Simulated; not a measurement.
All by the program, PBE, independent particles, without spin-orbit coupling, without spin polarisation; meshes and broadenings differ.

Q: Order these by Drude plasma energy along the first axis, lowest first.
A. TiSi2 (Cmcm), 14.2 Å³ an atom
B. NbSi2 (P6_222), 14.7 Å³ an atom
C. SiMo3 (Pm-3n), 14.6 Å³ an atom
D. Si2Mo (I4/mmm), 13.4 Å³ an atom

A: D (2.29 eV), B (2.96 eV), A (3.64 eV), C (5.70 eV).

For reference: TiSi2, a metal, with a Drude term, main peak of the conductivity above 1 eV at 5.16 eV; SiMo3, a metal, with a Drude term, main peak of the conductivity above 1 eV at 3.96 eV; NbSi2, a metal, with a Drude term, main peak of the conductivity above 1 eV at 5.14 eV; Si2Mo, a metal, with a Drude term, main peak of the conductivity above 1 eV at 5.76 eV.

Measured cost of this study's runs, whether or not they are used above (PBE, cutoff 420 eV), on shared hosts:

| run | formula | atoms | k-mesh | dense mesh | hardware | wall time |
| --- | --- | --- | --- | --- | --- | --- |
| SCF and bands | TiSi2 | 6 | 7×7×7 | – | 4 threads of Arm Neoverse V1 | 3.2 s |
| SCF and optical response | TiSi2 | 6 | 7×7×7 | 10×10×10 | 4 threads of Arm Neoverse V1 | 3.8 min |
| SCF and bands | SiMo3 | 8 | 5×5×5 | – | 4 threads of Intel Xeon at 2.50GHz (Skylake/Cascade Lake) | 8.8 s |
| SCF and optical response | SiMo3 | 8 | 5×5×5 | 6×6×6 | 4 threads of Intel Xeon at 2.50GHz (Skylake/Cascade Lake) | 2.5 min |
| SCF and bands | NbSi2 | 9 | 6×6×4 | – | 4 threads of Arm Neoverse V1 | 11 s |
| SCF and optical response | NbSi2 | 9 | 6×6×4 | 6×6×3 | 4 threads of Arm Neoverse V1 | 3.7 min |
| SCF and bands | Si2Mo | 3 | 10×10×10 | – | 4 threads of Intel Xeon Platinum 8488C (Sapphire Rapids) | 3.3 s |
| SCF and optical response | Si2Mo | 3 | 13×13×13 | 16×16×16 | 4 threads of Intel Xeon Platinum 8488C (Sapphire Rapids) | 48 s |
